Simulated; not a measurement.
# Bi_Sr in SrO (Fm-3m), charge −1

Wanted: the geometry of Bi_Sr at charge −1 in SrO (Fm-3m), and the states that it brings. We take a cell of 54 host atoms with 1 Sr taken out and 1 Bi put in.

Main program and level: unnamed code; plane-wave PAW DFT, r2SCAN; relaxation and single points of a defect supercell at fixed charge in a uniform background.

## 1. Starting point

The cell holds 54 atoms: 26 Sr, 27 O and 1 Bi. Cell: a = 10.947 Å, b = 10.947 Å, c = 10.947 Å, α = 60.0°, β = 60.0°, γ = 60.0°. It derives from SrO (space group Fm-3m). Nearest the centre at fractional (0.500, 0.500, 0.500): Bi27 at 0.00 Å, O30 at 2.58 Å, O36 at 2.58 Å, O52 at 2.58 Å, O48 at 2.58 Å, O46 at 2.58 Å, O34 at 2.58 Å, Sr11 at 3.65 Å. The cell carries charge −1.

As a file:

```xyz
54
Lattice="0.0000 7.7404 7.7404 7.7404 0.0000 7.7404 7.7404 7.7404 0.0000" Properties=species:S:1:pos:R:3 pbc="T T T"
Sr    2.5801    2.5801    2.5801
O     0.0000    0.0000    0.0000
Sr    5.1603    5.1603    2.5801
O     2.5801    2.5801    0.0000
Sr    7.7404    7.7404    2.5801
O     5.1603    5.1603    0.0000
Sr    5.1603    2.5801    5.1603
O     2.5801    0.0000    2.5801
Sr    7.7404    5.1603    5.1603
O     5.1603    2.5801    2.5801
Sr   10.3205    7.7404    5.1603
O     7.7404    5.1603    2.5801
Sr    7.7404    2.5801    7.7404
O     5.1603    0.0000    5.1603
Sr   10.3205    5.1603    7.7404
O     7.7404    2.5801    5.1603
Sr   12.9007    7.7404    7.7404
O    10.3205    5.1603    5.1603
Sr    2.5801    5.1603    5.1603
O     0.0000    2.5801    2.5801
Sr    5.1603    7.7404    5.1603
O     2.5801    5.1603    2.5801
Sr    7.7404   10.3205    5.1603
O     5.1603    7.7404    2.5801
Sr    5.1603    5.1603    7.7404
O     2.5801    2.5801    5.1603
Bi    7.7404    7.7404    7.7404
O     5.1603    5.1603    5.1603
Sr   10.3205   10.3205    7.7404
O     7.7404    7.7404    5.1603
Sr    7.7404    5.1603   10.3205
O     5.1603    2.5801    7.7404
Sr   10.3205    7.7404   10.3205
O     7.7404    5.1603    7.7404
Sr   12.9007   10.3205   10.3205
O    10.3205    7.7404    7.7404
Sr    2.5801    7.7404    7.7404
O     0.0000    5.1603    5.1603
Sr    5.1603   10.3205    7.7404
O     2.5801    7.7404    5.1603
Sr    7.7404   12.9007    7.7404
O     5.1603   10.3205    5.1603
Sr    5.1603    7.7404   10.3205
O     2.5801    5.1603    7.7404
Sr    7.7404   10.3205   10.3205
O     5.1603    7.7404    7.7404
Sr   10.3205   12.9007   10.3205
O     7.7404   10.3205    7.7404
Sr    7.7404    7.7404   12.9007
O     5.1603    5.1603   10.3205
Sr   10.3205   10.3205   12.9007
O     7.7404    7.7404   10.3205
Sr   12.9007   12.9007   12.9007
O    10.3205   10.3205   10.3205
```

Screening for the image-charge correction: ε∞ = 3.86, ε0 = 21.43, computed on the host (DFPT, PBEsol, on the r2SCAN cell), and a cell off the functional's own equilibrium shifts the ionic part.

The cell's shortest repeat is 10.9 Å.

## 2. Relaxation, r2SCAN

Random displacements of about 0.05 Å break the site symmetry at the start, so that the relaxation can reach a distorted minimum if there is one. Forces are taken at one point at (¼, ¼, ¼). The cell holds 1 electron more than the neutral one, with a uniform background that keeps it neutral on the whole.

Input file qm1.relax/input.yaml:

```yaml
crystal:
  lattice:
    - [0.0, 2.58013597, 2.58013597]
    - [2.58013597, 0.0, 2.58013597]
    - [2.58013597, 2.58013597, 0.0]
  atoms:
    - { symbol: Sr, position: [0.5, 0.5, 0.5] }
    - { symbol: O, position: [0.0, 0.0, 0.0] }
  supercell: [3, 3, 3]
  defects: [{ substitution: { at: 26, symbol: Bi } }]
total_charge: -1
basis:
  ecutwfc: 500
  xc_grid: 2
hamiltonian:
  xc: r2scan
  pseudopotentials: { kind: paw, paw: { folder: soft_1 } }
kpoints:
  mp_grid: { grid: [1, 1, 1], shift: [0.25, 0.25, 0.25] }
scf:
  occupations: { method: fixed }
  max_iter: 100
output:
  forces: true
  charged_corrections: { epsilon: 3.86, static_epsilon: 21.43 }
relax:
  f_tol: 0.02
  max_steps: 80
  random_displacement: { amplitude: 0.05, seed: 6955 }
checkpoint:
  write: "../qm1.relax.run"
  compress: false
  write_wavefunctions: true
  write_every: 100000
```

On the command line:

```sh
$ dft run input.yaml --threads 4 --pin off --max-ram 15073MiB --backend cpu --events-out ev --progress --plain --runs-dir out
```

Numbers of over 12 decimals in the logs are rounded to 6 here.

The program printed:

```text
[... repeated set-up lines and file paths are left out, and long positions are rounded to six places ...]
Engine: dft, x86_64-unknown-linux-gnu
Pseudopotentials: kind: paw
Pseudopotential: Sr, paw, valence charge 10, recommended cutoff 500 eV (meta_gga), soft_1/Sr.paw
Pseudopotential: O, paw, valence charge 6, recommended cutoff 500 eV (meta_gga), soft_1/O.paw
Pseudopotential: Bi, paw, valence charge 15, recommended cutoff 500 eV (meta_gga), soft_1/Bi.paw
Functional definition: r2SCAN
  parameter k0 = 0.174
  parameter k1 = 0.065
  parameter a1 = 4.9479
  exchange = r2scan_x(k0 = k0, k1 = k1, a1 = a1)
  correlation = r2scan_c
Crystal: 54 atoms, lattice volume = 927.516 Å³
Basis set: ecut = 500 eV, 23505 PW (Γ), exchange–correlation on 160×160×160 points (8 copies of the dense FFT grid, shifted against one another)
Bands: 273, of which v1, the nominal top of the filled ones, is band 219 counted from 1 (218 counted from 0)
Symmetry: 1 space group operations
k-points: 1
Non-local potential: Sr, projectors of the file, l = 0: 3, l = 1: 2, l = 2: 2
Non-local potential: O, projectors of the file, l = 0: 2, l = 1: 2, l = 2: 1
Non-local potential: Bi, projectors of the file, l = 0: 2, l = 1: 2, l = 2: 2, l = 3: 1
PAW form: soft (Blöchl's): semilocal exchange-correlation on the pseudo side does not see the compensation charge
PAW frozen core: Sr, regenerated for the run's functional (the file was generated under x = pbe(κ = 0.804, μ = 0.219515), c = pbe(β = 0.066725))
PAW frozen core: O, regenerated for the run's functional (the file was generated under x = pbe(κ = 0.804, μ = 0.219515), c = pbe(β = 0.066725))
PAW frozen core: Bi, regenerated for the run's functional (the file was generated under x = pbe(κ = 0.804, μ = 0.219515), c = pbe(β = 0.066725))
PAW one-centre angular grid: Sr, 302 points (default); XC on 160 Gauss nodes
PAW one-centre angular grid: O, 302 points (default); XC on 160 Gauss nodes
PAW one-centre angular grid: Bi, 590 points (default); XC on 160 Gauss nodes
Initial density: superposition of atomic densities (chi_scale 0.1, normalization cell, long waves kept (reshape's long-wave potential 0.23 eV rms))
Initial wavefunctions: pseudopotential atomic-orbital guess
Functional: x = r2scan, c = r2scan; τ floored in thin density (d = 2e-4 eV/Å³)
SCF iter   1: F=—  HF=-120278.160737 eV  |F-HF|=—  |Δ(HF+E_count)|=         —  Δρ=7.95e-2  dr2=6.70e1  dr2_τ=2.09e0  ethr=3.10e-3  ⟨swp⟩=12.0  Hψ=1274  notcnv=0  defer=54
preconditioner: auto → Resta (q_TF=auto, 2.408 Å⁻¹)  ε∞=3.2  [insulator: Δε(μ)=0.006 eV  Ē_g=16.129 eV  n_scr=228 (ndim 8)  ℏωp=24.0 eV  f_vac=0.000  ε∞_Penn≈3.2]
SCF iter   2: F=—  HF=-120270.812422 eV  |F-HF|=—  |Δ(HF+E_count)|=    7.35e0  Δρ=3.29e-2  dr2=1.41e1  dr2_τ=1.76e0  ethr=3.10e-3  ⟨swp⟩=6.0  Hψ=596  notcnv=0  defer=52
SCF iter   3: F=—  HF=-120269.839745 eV  |F-HF|=—  |Δ(HF+E_count)|=   9.73e-1  Δρ=1.59e-2  dr2=2.73e0  dr2_τ=1.81e-1  ethr=3.10e-3  ⟨swp⟩=3.0  Hψ=386  notcnv=0  defer=51
SCF iter   4: F=—  HF=-120270.545654 eV  |F-HF|=—  |Δ(HF+E_count)|=   7.06e-1  Δρ=1.01e-2  dr2=1.69e0  dr2_τ=6.39e-2  ethr=6.23e-4  ⟨swp⟩=4.0  Hψ=317  notcnv=0  defer=52
SCF iter   5: F=—  HF=-120270.814308 eV  |F-HF|=—  |Δ(HF+E_count)|=   2.69e-1  Δρ=1.29e-2  dr2=2.93e0  dr2_τ=1.08e-1  ethr=3.86e-4  ⟨swp⟩=7.0  Hψ=394  notcnv=0  defer=52
SCF iter   6: F=—  HF=-120270.657230 eV  |F-HF|=—  |Δ(HF+E_count)|=   1.57e-1  Δρ=7.59e-3  dr2=9.90e-1  dr2_τ=3.95e-2  ethr=3.86e-4  ⟨swp⟩=4.0  Hψ=314  notcnv=0  defer=52
SCF iter   7: F=—  HF=-120270.602546 eV  |F-HF|=—  |Δ(HF+E_count)|=   5.47e-2  Δρ=2.80e-3  dr2=1.13e-1  dr2_τ=3.98e-3  ethr=2.26e-4  ⟨swp⟩=5.0  Hψ=381  notcnv=0  defer=52
SCF iter   8: F=—  HF=-120270.598945 eV  |F-HF|=—  |Δ(HF+E_count)|=   3.60e-3  Δρ=2.28e-3  dr2=6.11e-2  dr2_τ=1.46e-3  ethr=2.58e-5  ⟨swp⟩=4.0  Hψ=233  notcnv=0  defer=52
SCF iter   9: F=—  HF=-120270.597055 eV  |F-HF|=—  |Δ(HF+E_count)|=   1.89e-3  Δρ=7.70e-4  dr2=1.84e-2  dr2_τ=3.29e-4  ethr=1.40e-5  ⟨swp⟩=5.0  Hψ=422  notcnv=0  defer=52
SCF iter  10: F=—  HF=-120270.595798 eV  |F-HF|=—  |Δ(HF+E_count)|=   1.26e-3  Δρ=6.53e-4  dr2=6.17e-3  dr2_τ=1.68e-4  ethr=4.19e-6  ⟨swp⟩=5.0  Hψ=315  notcnv=0  defer=52
SCF iter  11: F=—  HF=-120270.598899 eV  |F-HF|=—  |Δ(HF+E_count)|=   3.10e-3  Δρ=1.52e-3  dr2=3.26e-2  dr2_τ=1.11e-3  ethr=1.41e-6  ⟨swp⟩=4.0  Hψ=472  notcnv=0  defer=52  recentre
SCF iter  12: F=—  HF=-120270.597509 eV  |F-HF|=—  |Δ(HF+E_count)|=   1.39e-3  Δρ=3.13e-4  dr2=1.56e-3  dr2_τ=6.12e-5  ethr=1.41e-6  ⟨swp⟩=2.0  Hψ=310  notcnv=0  defer=52
SCF iter  13: F=—  HF=-120270.597474 eV  |F-HF|=—  |Δ(HF+E_count)|=   3.44e-5  Δρ=1.90e-4  dr2=4.84e-4  dr2_τ=7.89e-6  ethr=3.55e-7  ⟨swp⟩=2.0  Hψ=227  notcnv=0  defer=52
SCF iter  14: F=—  HF=-120270.597469 eV  |F-HF|=—  |Δ(HF+E_count)|=   5.81e-6  Δρ=1.02e-4  dr2=1.43e-4  dr2_τ=7.07e-6  ethr=1.10e-7  ⟨swp⟩=2.0  Hψ=227  notcnv=0  defer=52
SCF iter  15: F=—  HF=-120270.597468 eV  |F-HF|=—  |Δ(HF+E_count)|=   4.40e-7  Δρ=8.44e-5  dr2=9.85e-5  dr2_τ=1.53e-6  ethr=3.27e-8  ⟨swp⟩=3.0  Hψ=228  notcnv=0  defer=52
SCF iter  16: F=-120270.597465 eV  HF=-120270.597466 eV  |F-HF|=2.96e-7  |Δ(HF+E_count)|=   2.39e-6  Δρ=7.25e-6  dr2=7.95e-7  dr2_τ=1.56e-7  ethr=2.28e-9  ⟨swp⟩=10.0  Hψ=811  notcnv=0
SCF 1 converged in 16 iterations: F = -120270.597465 eV  dr2 = 7.95e-7
  greatest PAW one-centre occupation: 0.989 electrons in one spin orbital (limit 2), on the Bi atom at site 26 (counted from 0), in its partial waves of l = 2
relax step   1: F+E_penalty+E_count = -120270.59746543 eV  Δ(F+E_penalty+E_count) = +0.000e0 eV  max|allowed force component| = 9.545e-1 eV/Å  Δτ_max = 0.0000 Å  (16 SCF iters, dr2 threshold 1.00e-5 eV, accepted)
[... the SCF cycles and remarks between the steps are left out from here to the last step ...]
relax step   2: F+E_penalty+E_count = -120271.57916477 eV  Δ(F+E_penalty+E_count) = -9.817e-1 eV  max|allowed force component| = 1.015e0 eV/Å  Δτ_max = 0.1948 Å  (8 SCF iters, dr2 threshold 5.69e-5 eV, accepted)
relax step   3: F+E_penalty+E_count = -120271.99497260 eV  Δ(F+E_penalty+E_count) = -4.158e-1 eV  max|allowed force component| = 7.689e-1 eV/Å  Δτ_max = 0.1962 Å  (7 SCF iters, dr2 threshold 6.44e-5 eV, accepted)
relax step   4: F+E_penalty+E_count = -120272.29518934 eV  Δ(F+E_penalty+E_count) = -3.002e-1 eV  max|allowed force component| = 4.468e-1 eV/Å  Δτ_max = 0.1384 Å  (6 SCF iters, dr2 threshold 1.00e-4 eV, accepted)
relax step   5: F+E_penalty+E_count = -120272.37340634 eV  Δ(F+E_penalty+E_count) = -7.822e-2 eV  max|allowed force component| = 3.070e-1 eV/Å  Δτ_max = 0.0547 Å  (6 SCF iters, dr2 threshold 6.74e-5 eV, accepted)
[...]
relax step   8: F+E_penalty+E_count = -120272.53900917 eV  Δ(F+E_penalty+E_count) = -3.942e-2 eV  max|allowed force component| = 4.341e-1 eV/Å  Δτ_max = 0.2000 Å  (7 SCF iters, dr2 threshold 1.00e-4 eV, accepted)
relax step   9: F+E_penalty+E_count = -120272.50995232 eV  Δ(F+E_penalty+E_count) = +2.906e-2 eV  max|allowed force component| = 7.150e-1 eV/Å  Δτ_max = 0.2000 Å  (7 SCF iters, dr2 threshold 1.00e-4 eV, rejected (line search))
relax step  10: F+E_penalty+E_count = -120272.61801616 eV  Δ(F+E_penalty+E_count) = -7.901e-2 eV  max|allowed force component| = 3.057e-1 eV/Å  Δτ_max = 0.0975 Å  (9 SCF iters, accepted)
relax step  11: F+E_penalty+E_count = -120272.63830647 eV  Δ(F+E_penalty+E_count) = -2.029e-2 eV  max|allowed force component| = 7.017e-2 eV/Å  Δτ_max = 0.0740 Å  (6 SCF iters, dr2 threshold 4.64e-5 eV, accepted)
relax step  12: F+E_penalty+E_count = -120272.64163812 eV  Δ(F+E_penalty+E_count) = -3.332e-3 eV  max|allowed force component| = 4.752e-2 eV/Å  Δτ_max = 0.0353 Å  (8 SCF iters, accepted)
relax step  13: F+E_penalty+E_count = -120272.64103462 eV  Δ(F+E_penalty+E_count) = +6.035e-4 eV  max|allowed force component| = 4.408e-2 eV/Å  Δτ_max = 0.0355 Å  (8 SCF iters, rejected (line search))
SCF iter   1: F=—  HF=-120272.634001 eV  |F-HF|=—  |Δ(HF+E_count)|=         —  Δρ=8.82e-4  dr2=5.12e-3  dr2_τ=5.92e-2  ethr=1.14e-5  ⟨swp⟩=6.0  Hψ=596  notcnv=0  defer=52
SCF iter   2: F=—  HF=-120272.641136 eV  |F-HF|=—  |Δ(HF+E_count)|=   7.13e-3  Δρ=4.20e-4  dr2=1.24e-3  dr2_τ=9.99e-5  ethr=1.17e-6  ⟨swp⟩=2.0  Hψ=493  notcnv=0  defer=52
SCF iter   3: F=—  HF=-120272.641178 eV  |F-HF|=—  |Δ(HF+E_count)|=   4.18e-5  Δρ=1.98e-4  dr2=3.05e-4  dr2_τ=4.22e-5  ethr=2.83e-7  ⟨swp⟩=2.0  Hψ=417  notcnv=0  defer=52
SCF iter   4: F=—  HF=-120272.641233 eV  |F-HF|=—  |Δ(HF+E_count)|=   5.56e-5  Δρ=6.15e-5  dr2=3.38e-5  dr2_τ=3.70e-6  ethr=6.97e-8  ⟨swp⟩=2.0  Hψ=412  notcnv=0  defer=52
SCF iter   5: F=—  HF=-120272.642838 eV  |F-HF|=—  |Δ(HF+E_count)|=   1.61e-3  Δρ=2.28e-5  dr2=4.17e-6  dr2_τ=4.14e-7  ethr=7.72e-9  ⟨swp⟩=2.0  Hψ=417  notcnv=0  defer=49
SCF iter   6: F=—  HF=-120272.642841 eV  |F-HF|=—  |Δ(HF+E_count)|=   2.31e-6  Δρ=1.41e-5  dr2=1.56e-6  dr2_τ=1.88e-7  ethr=9.51e-10  ⟨swp⟩=2.0  Hψ=419  notcnv=0  defer=49
SCF iter   7: F=-120272.642840 eV  HF=-120272.642840 eV  |F-HF|=1.41e-8  |Δ(HF+E_count)|=   1.31e-7  Δρ=3.96e-6  dr2=9.37e-8  dr2_τ=1.15e-8  ethr=2.28e-11  ⟨swp⟩=4.0  Hψ=1133  notcnv=0
SCF 14 converged in 7 iterations: F = -120272.642840 eV  dr2 = 9.37e-8
relax step  14: F+E_penalty+E_count = -120272.64284041 eV  Δ(F+E_penalty+E_count) = -1.202e-3 eV  max|allowed force component| = 1.162e-2 eV/Å  Δτ_max = 0.0177 Å  (7 SCF iters, accepted)
NSCF: frozen V_eff on 1 k-points
the band table was solved once a step of the walk had ended and its energy, with any forces and stress, was formed, with the checks that follow a solve (1453 applications of the Hamiltonian). They found nothing against the state; [...]
iter 1 solved again at ethr=2.15e-11 eV; its pass at ethr=3.10e-3 eV (dr2=9.42e-8 eV) is discarded
SCF iter   1: F=—  HF=-120272.642840 eV  |F-HF|=—  |Δ(HF+E_count)|=         —  Δρ=3.96e-6  dr2=9.40e-8  dr2_τ=1.16e-8  ethr=2.15e-11  ⟨swp⟩=1.0  Hψ=758  notcnv=0
SCF iter   2: F=-120272.642840 eV  HF=-120272.642840 eV  |F-HF|=1.23e-8  |Δ(HF+E_count)|=   2.40e-8  Δρ=2.13e-6  dr2=2.97e-8  dr2_τ=3.15e-9  ethr=2.15e-11  ⟨swp⟩=5.0  Hψ=778  notcnv=0
SCF 15 converged in 2 iterations: F = -120272.642840 eV  dr2 = 2.97e-8
NSCF: frozen V_eff on 1 k-points
the band table was solved once a step of the walk had ended and its energy, with any forces and stress, was formed, with the checks that follow a solve (977 applications of the Hamiltonian). They found nothing against the state; [...]
SCF converged after 2 iterations
Free energy (F): -120272.642840 eV
Harris-Foulkes:  -120272.642840 eV  (|F-HF|=1.23e-8)
Internal energy: -120272.642840 eV  (E = F + TS)
E sigma→0 (E₀):  -120272.642840 eV
Fermi energy:    10.354014 eV
--- Per-component energies (eV) ---
  E_band       = -1917.360914
  E_kinetic    = 10990.233058
  E_local      = -24614.463788  (includes V_loc(G=0)·N_el)
  E_nonlocal   = 7854.974216
  E_hartree    = 6746.608071
  E_xc         = -6413.862759
  E_vxc        = -7431.571521  (∫ρ·V_xc dr)
  E_paw        = -85636.744158  (= ΣΔE_a)
  E_vpaw       = -2637.374186  (= ΣTr[D̂ρ^β])
  E_aug_tail   = 0.007524  (compensation charges beyond the density's cutoff)
  E_vtau       = 427.617790  (kinetic-family band-sum trace: ∫τ·v_τ [+ j·A + Jᵃ·Aᵃ] dr)
  E_ewald      = -29195.611015
  E_core_change = -3.783990  (= ΣΔE_core)
  E_smearing   = -0.000000  (= −TS)
  E_closure    = 0.000000  (closes the sum)
  E_deformation_potential = -18.554476  (in the stress; not in F)
  Σ components = -120272.642840   (vs F -120272.642840, Δ=0.00e0)
--- Forces (eV/Å), atoms counted from 1 ---
  atom   1  Sr    -0.00019341     0.00185550    -0.00091584
  atom   2  O      0.00070486     0.00256581     0.00275956
  [... 6 atoms left out ...]
  atom   9  Sr    -0.00067871     0.00132280     0.00296642
  [... 1 atom left out ...]
  atom  11  Sr     0.00042668    -0.00030525    -0.00334065
  [... 3 atoms left out ...]
  atom  15  Sr    -0.00350320    -0.00560926     0.00020591
  [... 11 atoms left out ...]
  atom  27  Bi    -0.00815290    -0.00874535    -0.00388081
  [... 2 atoms left out ...]
  atom  30  O     -0.00201653     0.00224567     0.01157924
  [... 3 atoms left out ...]
  atom  34  O      0.00303119    -0.00331194    -0.00075057
  [... 1 atom left out ...]
  atom  36  O      0.00890875    -0.00368468     0.00284435
  [... 9 atoms left out ...]
  atom  46  O     -0.00383807     0.00358452    -0.00022412
  [... 1 atom left out ...]
  atom  48  O     -0.00692980     0.00223642     0.00088190
  [... 3 atoms left out ...]
  atom  52  O      0.00593793     0.00962765    -0.00537291
  [... 2 atoms left out ...]
  max |Σ_I F_I| component: 1.01e-2 eV/Å
--- Charged-cell corrections in eV (Makov–Payne, q = -1.000 e, ε = 21.430) ---
  F (periodic)     = -120272.642840  (uncorrected; the corrections below are reported, never added to it)
  E_corr1          = +0.099502  (monopole, q²α_M/2εL)
  F Makov-Payne    = -120272.543338  (F + E_corr1; no measured alignment; for a localised charge, not one spread in a band: unchecked)
  no potential alignment in this run, which stands beside a crystal: run the host's input off dft write-host-input, and read the two finished runs by dft place-levels (neither reads a slab, a wire or a sheet, whose cell leaves a vacuum)
--- Band table (eV) ---
  k-point 0: bands = ["-25.8956", "-25.8444", "-25.8081", "-25.7849", [... 265 left out ...] "15.6512", "15.6635", "15.7095", "15.9406"]
--- Relaxed structure (14 steps of the walk, 12 accepted, 0 SCFs on fresh bases) ---
  F+E_penalty+E_count = -120272.64284041 eV   max|allowed force component| = 1.162e-2 eV/Å
  atoms:
    - { symbol: Sr, position: [0.165950, 0.166844, 0.166616] }
    - { symbol: O, position: [-0.001226, -0.000252, -0.003229] }
    [... 6 atoms left out ...]
    - { symbol: Sr, position: [0.169655, 0.494777, 0.504828] }
    [... 1 atom left out ...]
    - { symbol: Sr, position: [0.170392, 0.491790, 0.829295] }
    [... 3 atoms left out ...]
    - { symbol: Sr, position: [0.168183, 0.831618, 0.498938] }
    [... 11 atoms left out ...]
    - { symbol: Bi, position: [0.503342, 0.498717, 0.528368] }
    [... 2 atoms left out ...]
    - { symbol: O, position: [0.298853, 0.302636, 0.686135] }
    [... 3 atoms left out ...]
    - { symbol: O, position: [0.329217, 0.671651, 0.331566] }
    [... 1 atom left out ...]
    - { symbol: O, position: [0.333394, 0.664999, 0.671311] }
    [... 9 atoms left out ...]
    - { symbol: O, position: [0.670779, 0.330195, 0.332623] }
    [... 1 atom left out ...]
    - { symbol: O, position: [0.665821, 0.332459, 0.672216] }
    [... 3 atoms left out ...]
    - { symbol: O, position: [0.696486, 0.700375, 0.282860] }
    [... 2 atoms left out ...]
```

Run time: 6.1 min. Hardware: 4 threads of Intel Xeon Platinum 8259CL at 2.50GHz (Skylake/Cascade Lake), shared host; peak memory 2.4 GiB; 22 min of CPU time.

Step by step:

| step | energy less that of the first step (eV) | largest force component (eV/Å) |
| --- | --- | --- |
| 1 | 0.0000 | 0.9545 |
| 2 | -0.9817 | 1.0148 |
| 3 | -1.3975 | 0.7689 |
| 4 | -1.6977 | 0.4468 |
| 5 | -1.7759 | 0.3070 |
| 6 | -1.8713 | 0.2459 |
| 7 | -1.9021 | 0.4504 |
| 8 | -1.9415 | 0.4341 |
| 9 | -1.9125 | 0.7150 |
| 10 | -2.0206 | 0.3057 |
| 11 | -2.0408 | 0.0702 |
| 12 | -2.0442 | 0.0475 |
| 13 | -2.0436 | 0.0441 |
| 14 | -2.0454 | 0.0116 |

Relaxation steps 9, 13 were tried and not accepted.

The atoms that moved most (Å, from the sites as typed, ahead of the random displacement, the mean shift of all atoms taken out):

| atom | dx | dy | dz | length |
| --- | --- | --- | --- | --- |
| O52 | -0.130 | -0.156 | 0.494 | 0.534 |
| O30 | -0.087 | -0.112 | -0.502 | 0.522 |
| Bi27 | 0.210 | 0.250 | 0.018 | 0.327 |
| Sr5 | -0.002 | 0.000 | -0.160 | 0.160 |
| Sr49 | 0.013 | 0.014 | 0.149 | 0.150 |
| O38 | 0.005 | -0.101 | 0.054 | 0.115 |
| O14 | -0.096 | 0.006 | 0.052 | 0.109 |
| O12 | 0.001 | -0.096 | -0.052 | 0.109 |

The largest force component ends at 0.0116 eV/Å, within the tolerance of 0.02 eV/Å. The energy fell by 2.05 eV, counted from the randomly displaced start.

Neighbours of Bi27 at the end:

| atom | distance (Å) |
| --- | --- |
| O48 | 2.378 |
| O36 | 2.403 |
| O46 | 2.828 |
| O34 | 2.877 |
| O52 | 3.101 |
| O30 | 3.136 |
| Sr29 | 3.408 |
| Sr45 | 3.438 |
| Sr33 | 3.459 |
| Sr23 | 3.464 |
| Sr11 | 3.487 |

(Continued in part 2 of 2.)

[Logs are printed without paths, hosts, clocks, repeated set-up lines and the standing remarks that a program may print on its own settings, such as how far it seeks lower states.]

[Hosts, paths, dates, database ids (printed as entryN), source tags and the programs' standing remarks are cut or masked in the printed files.]

[A defect's name tells the site on which it was built; relaxed atoms can leave that site.]

[For some hosts the program warned that the k-mesh of the response run may be too coarse for force constants and the static dielectric constant; such warnings are not shown here.]
